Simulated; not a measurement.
```json
{"subject": "CsO (Immm): phonons and vibrational spectra", "lattice_ang": [[-2.0928, 3.1031, 3.6488], [2.0928, -3.1031, 3.6488], [2.0928, 3.1031, -3.6488]], "atoms": [["Cs", 0.7482, 0.7482, 1.0], ["Cs", 0.2518, 0.2518, 1.0], ["O", 0.6177, 0.0, 0.6177], ["O", 0.3823, 0.0, 0.3823]], "method": "DFT LDA, scalar-relativistic, plane waves, PAW", "program": "unnamed code", "settings_of_one_run": "cutoff 420 eV, 8×8×8 k-mesh, fixed occupations", "cost": "4 runs, 16 min in all on 4 threads of Arm Neoverse N1, shared host (the runs of this entry)", "notes": "Spin-orbit coupling is left out, which can matter for the heavy elements here. These are harmonic frequencies at zero temperature: anharmonic shifts, linewidths and thermal expansion are left out.", "results": {"space_group_after_relaxation_within_0p01_a": "Immm", "volume_per_atom": "23.7 Å³", "gap_on_the_k_mesh": "1.70 eV", "highest_optical_mode_at_the_zone_centre_no_lo_to_term": "868 cm⁻¹", "top_of_the_zone_centre_spectrum_with_the_field": "868 cm⁻¹", "lowest_optical_zone_centre_mode": "75.2 cm⁻¹", "mean_high_frequency_dielectric_constant": "3.44", "mean_static_dielectric_constant": "7.54", "largest_born_charge_third_of_the_trace": "1.38 e", "imaginary_modes_at_gamma_the_only_wavevector_solved": "none"}}
```

[Logs are printed without paths, hosts, clocks, repeated set-up lines and the standing remarks that a program may print on its own settings, such as how far it seeks lower states.]

[Hosts, paths, dates, database ids (printed as entryN), source tags and the programs' standing remarks are cut or masked in the printed files.]
